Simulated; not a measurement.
# SrLaAlO4 (I4mm): the host for defect calculations, part 3 of 4

Before any defect goes in: SrLaAlO4 (I4mm) at rest, and how it screens a charge.

Plane-wave PAW DFT, PBEsol; relaxation of the host's cell and atoms; PAW set soft_1 (the session's first sound run).

So far. Step 3 (Dielectric tensors of the host): The principal values of the electronic dielectric tensor are 4.33, 4.33 and 4.43. The principal values of the static dielectric tensor are 18.57, 22.40 and 22.40.

## Step 6: Defect free supercell relaxed from its symmetric sites

This cell, the one that will hold the defects, is built from the relaxed host. Its coarser k-points can move the atoms a little, so it is relaxed from the symmetric sites, as the reference for the test of stability.

This step: plane-wave PAW DFT, PBEsol; relaxation of the defect-free supercell from its symmetric sites; PAW set soft_1.

Contents of pristine.symmetric/input.yaml:

```yaml
crystal:
  lattice:
    - [0.0, -7.50578578, 0.0]
    - [7.50578578, 0.0, 0.0]
    - [-1.876446445, 1.876446445, 6.2068309143]
  atoms:
    - { symbol: Sr, position: [0.3211026686, 0.3211026686, 0.2844106744] }
    - { symbol: La, position: [0.1791072606, 0.1791072606, 0.7164290424] }
    - { symbol: Al, position: [0.0025253784, 0.0025253784, 0.0101015137] }
    - { symbol: O, position: [0.4194192304, 0.4194192304, 0.6776769213] }
    - { symbol: O, position: [0.0819498875, 0.0819498875, 0.3277995499] }
    - { symbol: O, position: [0.4979480373, 0.2479480373, 0.9917921491] }
    - { symbol: O, position: [0.2479480373, 0.4979480373, 0.9917921491] }
    - { symbol: Sr, position: [0.3211026686, 0.8211026686, 0.2844106744] }
    - { symbol: La, position: [0.1791072606, 0.6791072606, 0.7164290424] }
    - { symbol: Al, position: [0.0025253784, 0.5025253784, 0.0101015137] }
    - { symbol: O, position: [0.4194192304, 0.9194192304, 0.6776769213] }
    - { symbol: O, position: [0.0819498875, 0.5819498875, 0.3277995499] }
    - { symbol: O, position: [0.4979480373, 0.7479480373, 0.9917921491] }
    - { symbol: O, position: [0.2479480373, 0.9979480373, 0.9917921491] }
    - { symbol: Sr, position: [0.8211026686, 0.3211026686, 0.2844106744] }
    - { symbol: La, position: [0.6791072606, 0.1791072606, 0.7164290424] }
    - { symbol: Al, position: [0.5025253784, 0.0025253784, 0.0101015137] }
    - { symbol: O, position: [0.9194192304, 0.4194192304, 0.6776769213] }
    - { symbol: O, position: [0.5819498875, 0.0819498875, 0.3277995499] }
    - { symbol: O, position: [0.9979480373, 0.2479480373, 0.9917921491] }
    - { symbol: O, position: [0.7479480373, 0.4979480373, 0.9917921491] }
    - { symbol: Sr, position: [0.8211026686, 0.8211026686, 0.2844106744] }
    - { symbol: La, position: [0.6791072606, 0.6791072606, 0.7164290424] }
    - { symbol: Al, position: [0.5025253784, 0.5025253784, 0.0101015137] }
    - { symbol: O, position: [0.9194192304, 0.9194192304, 0.6776769213] }
    - { symbol: O, position: [0.5819498875, 0.5819498875, 0.3277995499] }
    - { symbol: O, position: [0.9979480373, 0.7479480373, 0.9917921491] }
    - { symbol: O, position: [0.7479480373, 0.9979480373, 0.9917921491] }
basis:
  ecutwfc: 420
  xc_grid: 2
hamiltonian:
  xc: pbesol
  pseudopotentials: { kind: paw, paw: { folder: soft_1 }, xc_functional: pbe }
kpoints:
  mp_grid: { grid: [1, 1, 1] }
scf:
  occupations: { method: fermi_dirac, width: 0.01 }
  max_iter: 80
output:
  forces: true
relax:
  f_tol: 0.01
  max_steps: 60
  escape_saddle: false
checkpoint:
  write: "../pristine.symmetric.run"
  compress: false
  write_wavefunctions: false
  write_every: 100000
```

The run is started by

```sh
dft run input.yaml --threads 4 --pin off --max-ram 15073MiB --backend cpu --events-out ev --progress --plain --runs-dir out
```

Numbers of over 12 decimals in the logs are rounded to 6 here.

Log:

```text
[...]
Crystal: 28 atoms, lattice volume = 349.673 Å³
Basis set: ecut = 420 eV, 6833 PW (Γ), exchange–correlation on 108×108×96 points (8 copies of the dense FFT grid, shifted against one another)
Bands: 124, of which v1, the nominal top of the filled ones, is band 96 counted from 1 (95 counted from 0)
Symmetry: 8 space group operations
[...]
k-points: 1
[...]
SCF iter   1: F=—  HF=-49740.786452 eV  |F-HF|=—  |Δ(HF+E_count)|=         —  Δρ=6.35e-2  dr2=2.02e1  ethr=3.10e-3  ⟨swp⟩=6.0  Hψ=572  notcnv=0
[...]
SCF iter   9: F=-49735.781268 eV  HF=-49735.781268 eV  |F-HF|=3.19e-7  |Δ(HF+E_count)|=   3.57e-6  Δρ=1.29e-5  dr2=5.62e-7  ethr=1.30e-9  ⟨swp⟩=5.0  Hψ=447  notcnv=0
SCF 1 converged in 9 iterations: F = -49735.781268 eV  dr2 = 5.62e-7
[...]
relax step   1: F+E_penalty+E_count = -49735.78126780 eV  Δ(F+E_penalty+E_count) = +0.000e0 eV  max|allowed force component| = 1.441e-1 eV/Å  Δτ_max = 0.0000 Å  (9 SCF iters, dr2 threshold 2.50e-6 eV, accepted)
[...]
relax step   2: F+E_penalty+E_count = -49735.77590494 eV  Δ(F+E_penalty+E_count) = +5.363e-3 eV  max|allowed force component| = 3.269e-1 eV/Å  Δτ_max = 0.0260 Å  (7 SCF iters, dr2 threshold 1.30e-6 eV, rejected (line search))
relax step   3: F+E_penalty+E_count = -49735.79126122 eV  Δ(F+E_penalty+E_count) = -9.993e-3 eV  max|allowed force component| = 7.375e-2 eV/Å  Δτ_max = 0.0129 Å  (8 SCF iters, accepted)
relax step   4: F+E_penalty+E_count = -49735.79419500 eV  Δ(F+E_penalty+E_count) = -2.934e-3 eV  max|allowed force component| = 4.275e-2 eV/Å  Δτ_max = 0.0155 Å  (6 SCF iters, dr2 threshold 3.40e-7 eV, accepted)
relax step   5: F+E_penalty+E_count = -49735.79509627 eV  Δ(F+E_penalty+E_count) = -9.013e-4 eV  max|allowed force component| = 2.026e-2 eV/Å  Δτ_max = 0.0048 Å  (5 SCF iters, dr2 threshold 4.79e-7 eV, accepted)
SCF iter   1: F=—  HF=-49735.795046 eV  |F-HF|=—  |Δ(HF+E_count)|=         —  Δρ=1.17e-4  dr2=8.53e-5  ethr=2.77e-7  ⟨swp⟩=4.0  Hψ=257  notcnv=0  defer=24
[...]
SCF iter   6: F=-49735.795256 eV  HF=-49735.795256 eV  |F-HF|=2.09e-9  |Δ(HF+E_count)|=   2.04e-8  Δρ=1.32e-6  dr2=5.75e-9  ethr=5.21e-11  ⟨swp⟩=4.0  Hψ=361  notcnv=0
SCF 6 converged in 6 iterations: F = -49735.795256 eV  dr2 = 5.75e-9
relax step   6: F+E_penalty+E_count = -49735.79525639 eV  Δ(F+E_penalty+E_count) = -1.601e-4 eV  max|allowed force component| = 7.345e-3 eV/Å  Δτ_max = 0.0013 Å  (6 SCF iters, accepted)
SCF converged after 6 iterations
Free energy (F): -49735.795256 eV
[...]
Internal energy: -49735.795256 eV  (E = F + TS)
E sigma→0 (E₀):  -49735.795256 eV
Fermi energy:    11.764449 eV
[...]
--- Forces (eV/Å), atoms counted from 1 ---
  atom   1  Sr     0.00004570    -0.00004570     0.00354888
  atom   2  La     0.00154552    -0.00154552     0.00265203
  atom   3  Al     0.00437599    -0.00437599    -0.00712433
  atom   4  O     -0.00048705     0.00048705    -0.00449089
  atom   5  O     -0.00386336     0.00386336     0.00734896
  atom   6  O     -0.00463048    -0.00302695    -0.00095473
  atom   7  O      0.00302695     0.00463048    -0.00095473
  atom   8  Sr     0.00004570    -0.00004570     0.00354888
  atom   9  La     0.00154552    -0.00154552     0.00265203
  atom  10  Al     0.00437599    -0.00437599    -0.00712433
  atom  11  O     -0.00048705     0.00048705    -0.00449089
  atom  12  O     -0.00386336     0.00386336     0.00734896
  atom  13  O     -0.00463048    -0.00302695    -0.00095473
  atom  14  O      0.00302695     0.00463048    -0.00095473
  atom  15  Sr     0.00004570    -0.00004570     0.00354888
  atom  16  La     0.00154552    -0.00154552     0.00265203
  atom  17  Al     0.00437599    -0.00437599    -0.00712433
  atom  18  O     -0.00048705     0.00048705    -0.00449089
  atom  19  O     -0.00386336     0.00386336     0.00734896
  atom  20  O     -0.00463048    -0.00302695    -0.00095473
  atom  21  O      0.00302695     0.00463048    -0.00095473
  atom  22  Sr     0.00004570    -0.00004570     0.00354888
  atom  23  La     0.00154552    -0.00154552     0.00265203
  atom  24  Al     0.00437599    -0.00437599    -0.00712433
  atom  25  O     -0.00048705     0.00048705    -0.00449089
  atom  26  O     -0.00386336     0.00386336     0.00734896
  atom  27  O     -0.00463048    -0.00302695    -0.00095473
  atom  28  O      0.00302695     0.00463048    -0.00095473
  max |Σ_I F_I| component: 1.01e-4 eV/Å
--- Relaxed structure (6 steps of the walk, 5 accepted, 0 SCFs on fresh bases) ---
  F+E_penalty+E_count = -49735.79525639 eV   max|allowed force component| = 7.345e-3 eV/Å
  atoms:
    - { symbol: Sr, position: [0.319831, 0.319831, 0.283093] }
    - { symbol: La, position: [0.181135, 0.181135, 0.716339] }
    - { symbol: Al, position: [0.002610, 0.002610, 0.010475] }
    - { symbol: O, position: [0.417773, 0.417773, 0.675961] }
    - { symbol: O, position: [0.082159, 0.082159, 0.329650] }
    - { symbol: O, position: [0.498368, 0.248124, 0.992242] }
    - { symbol: O, position: [0.248124, 0.498368, 0.992242] }
    - { symbol: Sr, position: [0.319831, 0.819831, 0.283093] }
    - { symbol: La, position: [0.181135, 0.681135, 0.716339] }
    - { symbol: Al, position: [0.002610, 0.502610, 0.010475] }
    - { symbol: O, position: [0.417773, 0.917773, 0.675961] }
    - { symbol: O, position: [0.082159, 0.582159, 0.329650] }
    - { symbol: O, position: [0.498368, 0.748124, 0.992242] }
    - { symbol: O, position: [0.248124, 0.998368, 0.992242] }
    - { symbol: Sr, position: [0.819831, 0.319831, 0.283093] }
    - { symbol: La, position: [0.681135, 0.181135, 0.716339] }
    - { symbol: Al, position: [0.502610, 0.002610, 0.010475] }
    - { symbol: O, position: [0.917773, 0.417773, 0.675961] }
    - { symbol: O, position: [0.582159, 0.082159, 0.329650] }
    - { symbol: O, position: [0.998368, 0.248124, 0.992242] }
    - { symbol: O, position: [0.748124, 0.498368, 0.992242] }
    - { symbol: Sr, position: [0.819831, 0.819831, 0.283093] }
    - { symbol: La, position: [0.681135, 0.681135, 0.716339] }
    - { symbol: Al, position: [0.502610, 0.502610, 0.010475] }
    - { symbol: O, position: [0.917773, 0.917773, 0.675961] }
    - { symbol: O, position: [0.582159, 0.582159, 0.329650] }
    - { symbol: O, position: [0.998368, 0.748124, 0.992242] }
    - { symbol: O, position: [0.748124, 0.998368, 0.992242] }
```

It took 7.5 s on 4 threads of Arm Neoverse V1, shared host; peak memory 0.58 GiB; 26 s of CPU time.

Relaxation path:

| step | energy less that of the first step (eV) | largest force component (eV/Å) |
| --- | --- | --- |
| 1 | 0.0000 | 0.1441 |
| 2 | 0.0054 | 0.3269 |
| 3 | -0.0100 | 0.0738 |
| 4 | -0.0129 | 0.0427 |
| 5 | -0.0138 | 0.0203 |
| 6 | -0.0140 | 0.0073 |

Relaxation step 2 was tried and not accepted.

The run keeps the 8 symmetry operations that it works with, so distortions that break them were not tested.

The atoms that moved most (Å):

| atom | dx | dy | dz | length |
| --- | --- | --- | --- | --- |
| La23 | 0.015 | -0.015 | -0.001 | 0.022 |
| La16 | 0.015 | -0.015 | -0.001 | 0.022 |
| La9 | 0.015 | -0.015 | -0.001 | 0.022 |
| La2 | 0.015 | -0.015 | -0.001 | 0.022 |
| O4 | -0.009 | 0.009 | -0.011 | 0.017 |
| O11 | -0.009 | 0.009 | -0.011 | 0.017 |
| O18 | -0.009 | 0.009 | -0.011 | 0.017 |
| O25 | -0.009 | 0.009 | -0.011 | 0.017 |

Final coordinates:

```xyz
28
Lattice="0.0000 -7.5058 0.0000 7.5058 0.0000 0.0000 -1.8764 1.8764 6.2068" Properties=species:S:1:pos:R:3 pbc="T T T"
Sr    1.8694   -1.8694    1.7571
La    0.0154   -0.0154    4.4462
Al   -0.0001    0.0001    0.0650
O     1.8673   -1.8673    4.1956
O    -0.0019    0.0019    2.0461
O     0.0005   -1.8788    6.1587
O     1.8788   -0.0005    6.1587
Sr    5.6223   -1.8694    1.7571
La    3.7683   -0.0154    4.4462
Al    3.7528    0.0001    0.0650
O     5.6202   -1.8673    4.1956
O     3.7510    0.0019    2.0461
O     3.7534   -1.8788    6.1587
O     5.6317   -0.0005    6.1587
Sr    1.8694   -5.6223    1.7571
La    0.0154   -3.7683    4.4462
Al   -0.0001   -3.7528    0.0650
O     1.8673   -5.6202    4.1956
O    -0.0019   -3.7510    2.0461
O     0.0005   -5.6317    6.1587
O     1.8788   -3.7534    6.1587
Sr    5.6223   -5.6223    1.7571
La    3.7683   -3.7683    4.4462
Al    3.7528   -3.7528    0.0650
O     5.6202   -5.6202    4.1956
O     3.7510   -3.7510    2.0461
O     3.7534   -5.6317    6.1587
O     5.6317   -3.7534    6.1587
```

The relaxation ends 0.5 meV an atom lower, with a largest force component of 0.0073 eV/Å.

(Part 3 of 4 ends here.)

[Logs are printed without paths, hosts, clocks, repeated set-up lines and the standing remarks that a program may print on its own settings, such as how far it seeks lower states.]

[Hosts, paths, dates, database ids (printed as entryN), source tags and the programs' standing remarks are cut or masked in the printed files.]

[Runs of the host that timed out are not shown.]

[For some hosts the program warned that the k-mesh of the response run may be too coarse for force constants and the static dielectric constant; such warnings are not always shown.]
